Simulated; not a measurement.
# WO2: parallel and opposed starts, part 2 of 2

Does WO2 prefer parallel or opposed moments?

Plane-wave spin-polarised DFT; first run at LDA with U = 0.9 eV on W d; each input names its own settings.

So far, largest site moment (μB): step 2 (order 1, typed as ferro ++) 0.396; step 3 (run 2 (antiferro q=(1/2,0,0) +−+−)) 0.703.

In doubt: couplings from runs with rigid moments are approximate, which bears on exchange couplings and what follows from them.

### 4. Run 3 (antiferro q=(0,1/2,0) +−+−)

Level of this step: LDA with U = 0.9 eV on W d; plane-wave spin-polarised DFT, collinear, default PAW files, self-consistent single point.

A self-consistent run from these starting moments shows which magnetic state they lead to.

To compare like with like, the orbital state of the lowest run so far is carried over.

The cell is doubled to 12 atoms to hold this order.

This run holds the same structure in another cell (a 6.425 → 3.213 Å, b 4.837 → 9.674 Å).

Input file input.yaml:

```yaml
crystal:
  lattice:
    - [3.2125574343, 0.0, 0.0]
    - [0.0, 9.674028, 0.0]
    - [-3.1778773065, 0.0, 4.8044465663]
  atoms:
    - { symbol: W, position: [0.0, 0.25, 0.0], spin: 1.0 }
    - { symbol: W, position: [0.0, 0.75, 0.0], spin: -1.0 }
    - { symbol: W, position: [0.0, 0.0, 0.5], spin: 1.0 }
    - { symbol: W, position: [0.0, 0.5, 0.5], spin: -1.0 }
    - { symbol: O, position: [0.707661, 0.348868, 0.2040495] }
    - { symbol: O, position: [0.707661, 0.848868, 0.2040495] }
    - { symbol: O, position: [0.292339, 0.098868, 0.2959505] }
    - { symbol: O, position: [0.292339, 0.598868, 0.2959505] }
    - { symbol: O, position: [0.292339, 0.151132, 0.7959505] }
    - { symbol: O, position: [0.292339, 0.651132, 0.7959505] }
    - { symbol: O, position: [0.707661, 0.401132, 0.7040495] }
    - { symbol: O, position: [0.707661, 0.901132, 0.7040495] }
magnetization:
  spin_polarized: true
kpoints:
  mp_grid: { grid: [12, 3, 6] }
hamiltonian:
  xc: lda
  hubbard:
    occupation_matrices:
      a0_more:
        matrix:
          - [0.5725, -0.0104, -0.1278, -0.0794, -0.0068]
          - [-0.0104, 0.486, 0.0019, 0.0048, 0.1587]
          - [-0.1278, 0.0019, 0.5298, 0.2219, 0.0033]
          - [-0.0794, 0.0048, 0.2219, 0.6478, -0.0084]
          - [-0.0068, 0.1587, 0.0033, -0.0084, 0.4925]
      a0_less:
        matrix:
          - [0.2892, -0.0076, 0.0272, 0.0393, -0.0097]
          - [-0.0076, 0.2708, -0.0012, -0.0012, -0.0364]
          - [0.0272, -0.0012, 0.3035, -0.0476, -0.005]
          - [0.0393, -0.0012, -0.0476, 0.2445, -0.0039]
          - [-0.0097, -0.0364, -0.005, -0.0039, 0.27]
      a1_more:
        matrix:
          - [0.5725, -0.0104, 0.1278, -0.0794, 0.0068]
          - [-0.0104, 0.486, -0.0019, 0.0048, -0.1587]
          - [0.1278, -0.0019, 0.5298, -0.2219, 0.0033]
          - [-0.0794, 0.0048, -0.2219, 0.6478, 0.0084]
          - [0.0068, -0.1587, 0.0033, 0.0084, 0.4925]
      a1_less:
        matrix:
          - [0.2892, -0.0076, -0.0272, 0.0393, 0.0097]
          - [-0.0076, 0.2708, 0.0012, -0.0012, 0.0364]
          - [-0.0272, 0.0012, 0.3035, 0.0476, -0.005]
          - [0.0393, -0.0012, 0.0476, 0.2445, 0.0039]
          - [0.0097, 0.0364, -0.005, 0.0039, 0.27]
    sites:
      - { site: 0, l: d, u_eff: 0.9, starting_ns: [{ spin: up, occupation_matrix: a0_more }, { spin: down, occupation_matrix: a0_less }] }
      - { site: 1, l: d, u_eff: 0.9, starting_ns: [{ spin: up, occupation_matrix: a0_less }, { spin: down, occupation_matrix: a0_more }] }
      - { site: 2, l: d, u_eff: 0.9, starting_ns: [{ spin: up, occupation_matrix: a1_more }, { spin: down, occupation_matrix: a1_less }] }
      - { site: 3, l: d, u_eff: 0.9, starting_ns: [{ spin: up, occupation_matrix: a1_less }, { spin: down, occupation_matrix: a1_more }] }
    projectors: ortho-atomic
scf:
  occupations: { method: fermi_dirac, width: 0.1 }
  lower_state_search: "off"
checkpoint:
  write: ground.run
  compress: false
  write_wavefunctions: false
  write_every: 100000
```

Started as:

```console
$ dft run input.yaml --threads 4 --pin off --max-ram 8192MiB --backend cpu --events-out ev --progress --plain --runs-dir out
```

Numbers of over 12 decimals in the logs are rounded to 6 here.

Output:

```text
[...]
Crystal: 12 atoms, lattice volume = 149.314 Å³
Basis set: ecut = 420 eV, 2911 PW (Γ)
Bands: 66, of which v1, the nominal top of the filled ones, is band 52 counted from 1 (51 counted from 0)
Symmetry: 2 space group operations
[...]
k-points: 76 of 216 (time reversal used)
[...]
Starting moments: Σ|m| = 4 μB on 4 of 12 sites
[...]
Free energy (F): -44956.548534 eV
[...]
Internal energy: -44956.266630 eV  (E = F + TS)
E sigma→0 (E₀):  -44956.407582 eV
Entropy (-TS):   -0.281904 eV (-23.492 meV/atom)
Fermi energy:    12.265641 eV
[...]
--- Specified on-site occupations, and those of the state reported ---
  electrons in the specified blocks: 16.4264 specified, 16.5104 found
[...]
Occupation matrices written to <dir>
[key lines of the parts left out:]
SCF converged after 17 iterations
Magnetization: 0.0000 μB (52.0000 up, 52.0000 down)
```

Run time: 43 s. Hardware: 4 threads of Arm Neoverse V1, shared host; peak memory 1.3 GiB.

Site moment by atom:

| atom | site moment (μB) |
| --- | --- |
| W1 | 0.450 |
| W2 | -0.450 |
| W3 | 0.450 |
| W4 | -0.450 |
| O5 | 0.004 |
| O6 | -0.004 |
| O7 | -0.006 |
| O8 | 0.006 |
| O9 | -0.006 |
| O10 | 0.006 |
| O11 | -0.004 |
| O12 | 0.004 |

The program warns that the typed orbital occupations were not kept in this run.

The run ends antiferromagnetic, with moments up to 0.450 μB, 2.65 meV an atom below the first run in free energy.

### 5. Start 4: antiferro q=(1/2,0,1/2) +−+−

A self-consistent run from these starting moments shows which magnetic state they lead to.

The shells start from the occupation matrices of the lowest run so far, in the hope that the orders share one orbital state.

The cell is doubled to 12 atoms to hold this order.

This run holds the same structure in another cell (a 3.213 → 6.425 Å, b 9.674 → 4.837 Å, c 5.760 → 4.805 Å, β 123.5 → 89.6°).

input.yaml, the sections that differ from step 4:

```yaml
crystal:
  lattice:
    - [6.4251148686, 0.0, 0.0]
    - [0.0, 4.837014, 0.0]
    - [0.0346801278, 0.0, 4.8044465663]
  atoms:
    - { symbol: W, position: [0.0, 0.5, 0.0], spin: 1.0 }
    - { symbol: W, position: [0.5, 0.5, 0.0], spin: -1.0 }
    - { symbol: W, position: [0.75, 0.0, 0.5], spin: 1.0 }
    - { symbol: W, position: [0.25, 0.0, 0.5], spin: -1.0 }
    - { symbol: O, position: [0.25180575, 0.697736, 0.2040495] }
    - { symbol: O, position: [0.75180575, 0.697736, 0.2040495] }
    - { symbol: O, position: [0.99819425, 0.197736, 0.2959505] }
    - { symbol: O, position: [0.49819425, 0.197736, 0.2959505] }
    - { symbol: O, position: [0.74819425, 0.302264, 0.7959505] }
    - { symbol: O, position: [0.24819425, 0.302264, 0.7959505] }
    - { symbol: O, position: [0.00180575, 0.802264, 0.7040495] }
    - { symbol: O, position: [0.50180575, 0.802264, 0.7040495] }
kpoints:
  mp_grid: { grid: [5, 6, 6] }
# magnetization, hamiltonian, scf, checkpoint: as in step 4
```

Output:

```text
[...]
Crystal: 12 atoms, lattice volume = 149.314 Å³
Basis set: ecut = 420 eV, 2901 PW (Γ)
Bands: 66, of which v1, the nominal top of the filled ones, is band 52 counted from 1 (51 counted from 0)
Symmetry: 2 space group operations
[...]
k-points: 64 of 180 (time reversal used)
[...]
Starting moments: Σ|m| = 4 μB on 4 of 12 sites
[...]
Free energy (F): -44956.869581 eV
[...]
Internal energy: -44956.682178 eV  (E = F + TS)
E sigma→0 (E₀):  -44956.775879 eV
Entropy (-TS):   -0.187403 eV (-15.617 meV/atom)
Fermi energy:    12.209750 eV
[...]
--- Specified on-site occupations, and those of the state reported ---
  electrons in the specified blocks: 16.4264 specified, 16.4299 found
[...]
Occupation matrices written to <dir>
[key lines of the parts left out:]
SCF converged after 13 iterations
Magnetization: 0.0000 μB (52.0000 up, 52.0000 down)
```

Elapsed: 61 s, on 4 threads; peak memory 1.3 GiB; 3.8 min of CPU time.

The run ends antiferromagnetic, with moments up to 0.695 μB, 29.4 meV an atom below the first run in free energy.

### 6. Order 5, typed as antiferro q=(1/2,0,0) +−−+

The shells start from the occupation matrices of the lowest run so far, in the hope that the orders share one orbital state.

This order needs a doubled cell of 12 atoms.

input.yaml, as its differences from that of step 5:

```diff
@@ -4,3 +4,3 @@
     - [0.0, 4.837014, 0.0]
-    - [0.0346801278, 0.0, 4.8044465663]
+    - [-3.1778773065, 0.0, 4.8044465663]
   atoms:
@@ -8,12 +8,12 @@
     - { symbol: W, position: [0.5, 0.5, 0.0], spin: -1.0 }
-    - { symbol: W, position: [0.75, 0.0, 0.5], spin: 1.0 }
-    - { symbol: W, position: [0.25, 0.0, 0.5], spin: -1.0 }
-    - { symbol: O, position: [0.25180575, 0.697736, 0.2040495] }
-    - { symbol: O, position: [0.75180575, 0.697736, 0.2040495] }
-    - { symbol: O, position: [0.99819425, 0.197736, 0.2959505] }
-    - { symbol: O, position: [0.49819425, 0.197736, 0.2959505] }
-    - { symbol: O, position: [0.74819425, 0.302264, 0.7959505] }
-    - { symbol: O, position: [0.24819425, 0.302264, 0.7959505] }
-    - { symbol: O, position: [0.00180575, 0.802264, 0.7040495] }
-    - { symbol: O, position: [0.50180575, 0.802264, 0.7040495] }
+    - { symbol: W, position: [0.0, 0.0, 0.5], spin: -1.0 }
+    - { symbol: W, position: [0.5, 0.0, 0.5], spin: 1.0 }
+    - { symbol: O, position: [0.3538305, 0.697736, 0.2040495] }
+    - { symbol: O, position: [0.8538305, 0.697736, 0.2040495] }
+    - { symbol: O, position: [0.1461695, 0.197736, 0.2959505] }
+    - { symbol: O, position: [0.6461695, 0.197736, 0.2959505] }
+    - { symbol: O, position: [0.1461695, 0.302264, 0.7959505] }
+    - { symbol: O, position: [0.6461695, 0.302264, 0.7959505] }
+    - { symbol: O, position: [0.3538305, 0.802264, 0.7040495] }
+    - { symbol: O, position: [0.8538305, 0.802264, 0.7040495] }
 magnetization:
@@ -21,3 +21,3 @@
 kpoints:
-  mp_grid: { grid: [5, 6, 6] }
+  mp_grid: { grid: [6, 6, 6] }
 hamiltonian:
@@ -57,4 +57,4 @@
       - { site: 1, l: d, u_eff: 0.9, starting_ns: [{ spin: up, occupation_matrix: a0_less }, { spin: down, occupation_matrix: a0_more }] }
-      - { site: 2, l: d, u_eff: 0.9, starting_ns: [{ spin: up, occupation_matrix: a1_more }, { spin: down, occupation_matrix: a1_less }] }
-      - { site: 3, l: d, u_eff: 0.9, starting_ns: [{ spin: up, occupation_matrix: a1_less }, { spin: down, occupation_matrix: a1_more }] }
+      - { site: 2, l: d, u_eff: 0.9, starting_ns: [{ spin: up, occupation_matrix: a1_less }, { spin: down, occupation_matrix: a1_more }] }
+      - { site: 3, l: d, u_eff: 0.9, starting_ns: [{ spin: up, occupation_matrix: a1_more }, { spin: down, occupation_matrix: a1_less }] }
     projectors: ortho-atomic
```

Output:

```text
[...]
Crystal: 12 atoms, lattice volume = 149.314 Å³
Basis set: ecut = 420 eV, 2907 PW (Γ)
Bands: 66, of which v1, the nominal top of the filled ones, is band 52 counted from 1 (51 counted from 0)
Symmetry: 4 space group operations
[...]
k-points: 80 of 216
[...]
Starting moments: Σ|m| = 4 μB on 4 of 12 sites
[...]
Free energy (F): -44956.890263 eV
[...]
Internal energy: -44956.724352 eV  (E = F + TS)
E sigma→0 (E₀):  -44956.807308 eV
Entropy (-TS):   -0.165911 eV (-13.826 meV/atom)
Fermi energy:    12.221329 eV
[...]
--- Specified on-site occupations, and those of the state reported ---
  electrons in the specified blocks: 16.4264 specified, 16.4293 found
[...]
Occupation matrices written to <dir>
[key lines of the parts left out:]
SCF converged after 13 iterations
Magnetization: 0.0000 μB (52.0000 up, 52.0000 down)
```

Elapsed: 42 s, on 4 threads; peak memory 1.5 GiB; 2.6 min of CPU time.

The run ends antiferromagnetic, with moments up to 0.692 μB, 31.1 meV an atom below the first run in free energy.

### 7. Run 6 (ferro ++)

The same order again, its shells started from the orbital state of the lowest run.

Input file input.yaml:

```yaml
crystal:
  lattice:
    - [3.2125574343, 0.0, 0.0]
    - [0.0, 4.837014, 0.0]
    - [-3.1778773065, 0.0, 4.8044465663]
  atoms:
    - { symbol: W, position: [0.0, 0.5, 0.0], spin: 1.0 }
    - { symbol: W, position: [0.0, 0.0, 0.5], spin: 1.0 }
    - { symbol: O, position: [0.707661, 0.697736, 0.2040495] }
    - { symbol: O, position: [0.292339, 0.197736, 0.2959505] }
    - { symbol: O, position: [0.292339, 0.302264, 0.7959505] }
    - { symbol: O, position: [0.707661, 0.802264, 0.7040495] }
magnetization:
  spin_polarized: true
kpoints:
  mp_grid: { grid: [12, 6, 6] }
hamiltonian:
  xc: lda
  hubbard:
    occupation_matrices:
      a0_more:
        matrix:
          - [0.5725, -0.0104, -0.1278, -0.0794, -0.0068]
          - [-0.0104, 0.486, 0.0019, 0.0048, 0.1587]
          - [-0.1278, 0.0019, 0.5298, 0.2219, 0.0033]
          - [-0.0794, 0.0048, 0.2219, 0.6478, -0.0084]
          - [-0.0068, 0.1587, 0.0033, -0.0084, 0.4925]
      a0_less:
        matrix:
          - [0.2892, -0.0076, 0.0272, 0.0393, -0.0097]
          - [-0.0076, 0.2708, -0.0012, -0.0012, -0.0364]
          - [0.0272, -0.0012, 0.3035, -0.0476, -0.005]
          - [0.0393, -0.0012, -0.0476, 0.2445, -0.0039]
          - [-0.0097, -0.0364, -0.005, -0.0039, 0.27]
      a1_more:
        matrix:
          - [0.5725, -0.0104, 0.1278, -0.0794, 0.0068]
          - [-0.0104, 0.486, -0.0019, 0.0048, -0.1587]
          - [0.1278, -0.0019, 0.5298, -0.2219, 0.0033]
          - [-0.0794, 0.0048, -0.2219, 0.6478, 0.0084]
          - [0.0068, -0.1587, 0.0033, 0.0084, 0.4925]
      a1_less:
        matrix:
          - [0.2892, -0.0076, -0.0272, 0.0393, 0.0097]
          - [-0.0076, 0.2708, 0.0012, -0.0012, 0.0364]
          - [-0.0272, 0.0012, 0.3035, 0.0476, -0.005]
          - [0.0393, -0.0012, 0.0476, 0.2445, 0.0039]
          - [0.0097, 0.0364, -0.005, 0.0039, 0.27]
    sites:
      - { site: 0, l: d, u_eff: 0.9, starting_ns: [{ spin: up, occupation_matrix: a0_more }, { spin: down, occupation_matrix: a0_less }] }
      - { site: 1, l: d, u_eff: 0.9, starting_ns: [{ spin: up, occupation_matrix: a1_more }, { spin: down, occupation_matrix: a1_less }] }
    projectors: ortho-atomic
scf:
  occupations: { method: fermi_dirac, width: 0.1 }
  lower_state_search: "off"
checkpoint:
  write: ground.run
  compress: false
  write_wavefunctions: false
  write_every: 100000
```

Output:

```text
[...]
Crystal: 6 atoms, lattice volume = 74.657 Å³
Basis set: ecut = 420 eV, 1459 PW (Γ)
Bands: 33, of which v1, the nominal top of the filled ones, is band 26 counted from 1 (25 counted from 0)
Symmetry: 4 space group operations
[...]
k-points: 152 of 432
[...]
Starting moments: Σ|m| = 2 μB on 2 of 6 sites
[...]
Free energy (F): -22478.258385 eV
[...]
Internal energy: -22478.100744 eV  (E = F + TS)
E sigma→0 (E₀):  -22478.179565 eV
Entropy (-TS):   -0.157642 eV (-26.274 meV/atom)
Fermi energy:    12.298088 eV
[...]
--- Specified on-site occupations, and those of the state reported ---
  electrons in the specified blocks: 8.2132 specified, 8.2573 found
[...]
Occupation matrices written to <dir>
[key lines of the parts left out:]
SCF converged after 22 iterations
Magnetization: 1.5725 μB (26.7862 up, 25.2138 down)
```

Run time: 31 s. Hardware: 4 threads; peak memory 0.85 GiB.

The program warns that the typed orbital occupations were not kept in this run.

The run ends ferromagnetic, with moments up to 0.396 μB.

It ends on the same state as the earlier run of this order.

### 8. The states side by side

Lowest of the starts tried; no proof of the ground state. Ranking, by row:

| typed order | final state | order kept | energy over the lowest (meV an atom) | energy (meV a magnetic atom) | largest moment (μB) | net moment (μB a cell) | atoms |
| --- | --- | --- | --- | --- | --- | --- | --- |
| antiferro q=(1/2,0,0) +-+- | antiferromagnetic | yes | 0 | 0 | 0.703 | 0 | 12 |
| antiferro q=(1/2,0,0) +--+ | antiferromagnetic | yes | 0.766 | 2.298 | 0.692 | 0 | 12 |
| antiferro q=(1/2,0,1/2) +-+- | antiferromagnetic | yes | 2.49 | 7.469 | 0.695 | 0 | 12 |
| antiferro q=(0,1/2,0) +-+- | antiferromagnetic | yes | 29.24 | 87.73 | 0.45 | 0 | 12 |
| ferro ++ | ferromagnetic | yes | 31.89 | 95.67 | 0.396 | 1.572 | 6 |

### 9. Against a Heisenberg model

Couplings from a run on the lowest state (rigid moments), the nearest shells, then any above a tenth of the largest J:

| pair | distance (Å) | mean J (meV) | range within the shell (meV) |
| --- | --- | --- | --- |
| W–W | 3.21 | -15.6 | 0 |
| W–W | 3.76 | 3.87 | 0 |
| W–W | 3.78 | 2.86 | 0 |
| W–W | 4.80 | 0.106 | 0 |
| W–W | 4.84 | 0.0317 | 0 |
| W–W | 5.76 | -0.0464 | 0 |
| W–W | 5.80 | -0.432 | 0.18 |
| W–W | 5.89 | -0.143 | 0 |
| W–W | 6.82 | -1.70 | 2.7 |

With E = −Σ J e·e over ordered pairs, summed pair by pair out to 9.34 Å, the orders cost (meV a magnetic atom):

| typed order | self-consistent | from the couplings |
| --- | --- | --- |
| antiferro q=(1/2,0,0) +-+- | 0.0 | 0.0 |
| antiferro q=(1/2,0,0) +--+ | 2.3 | 6.0 |
| antiferro q=(1/2,0,1/2) +-+- | 7.5 | 8.6 |
| antiferro q=(0,1/2,0) +-+- | 87.7 | 59.6 |
| ferro ++ | 95.7 | 61.0 |

### 10. What came out

```yaml
lowest_state_found: antiferromagnetic (typed antiferro q=(1/2,0,0) +−+−)
largest_site_moment_in_that_state: 0.703 μB
net_moment_a_cell_in_that_state: 0 μB
next_state: antiferromagnetic, 2.30 meV a magnetic atom higher
```

Of the runs that finished, the antiferromagnetic state from the start «antiferro q=(1/2,0,0) +−+−» lies lowest, with moments up to 0.703 μB, 2.3 meV a magnetic atom below the next, another antiferromagnetic state. Some runs did not keep the orbital occupations they were started from; how far that moves their energies was not tested. The couplings rank the orders as the self-consistent runs do; the largest miss is 34.7 meV, on an order at 95.7 meV.

**Limits.** The k meshes of the cells are not all equivalent, which blurs small differences. Only free energies at a smearing of 0.1 eV are compared; with states at the Fermi level the differences shift at zero width. Only 5 distinct end states were reached, which is no proof of the ground state: further patterns and wavevectors are not in the ranking. The cell is a computed entry of a database, at its computed volume; whether it is the phase that this substance takes at low temperature was not checked, so the results belong to this structure alone. The self-consistent state leaves out spin–orbit coupling, though moments sit on 4d or 5d atoms. The program's own search for lower states was off in the run that this rests on.

[Logs and program files are shortened in this print: banners, set-up blocks, solver, clock and traceback lines can be left out without a mark of their own.]

[Logs are printed without paths, hosts, clocks, repeated set-up lines and the standing remarks that a program may print on its own settings, such as how far it seeks lower states.]

[Hosts, paths, dates, database ids (printed as entryN), source tags and the programs' standing remarks are cut or masked in the printed files.]

[Where a cell is said to come from a database of computed structures, the database is the Materials Project.]
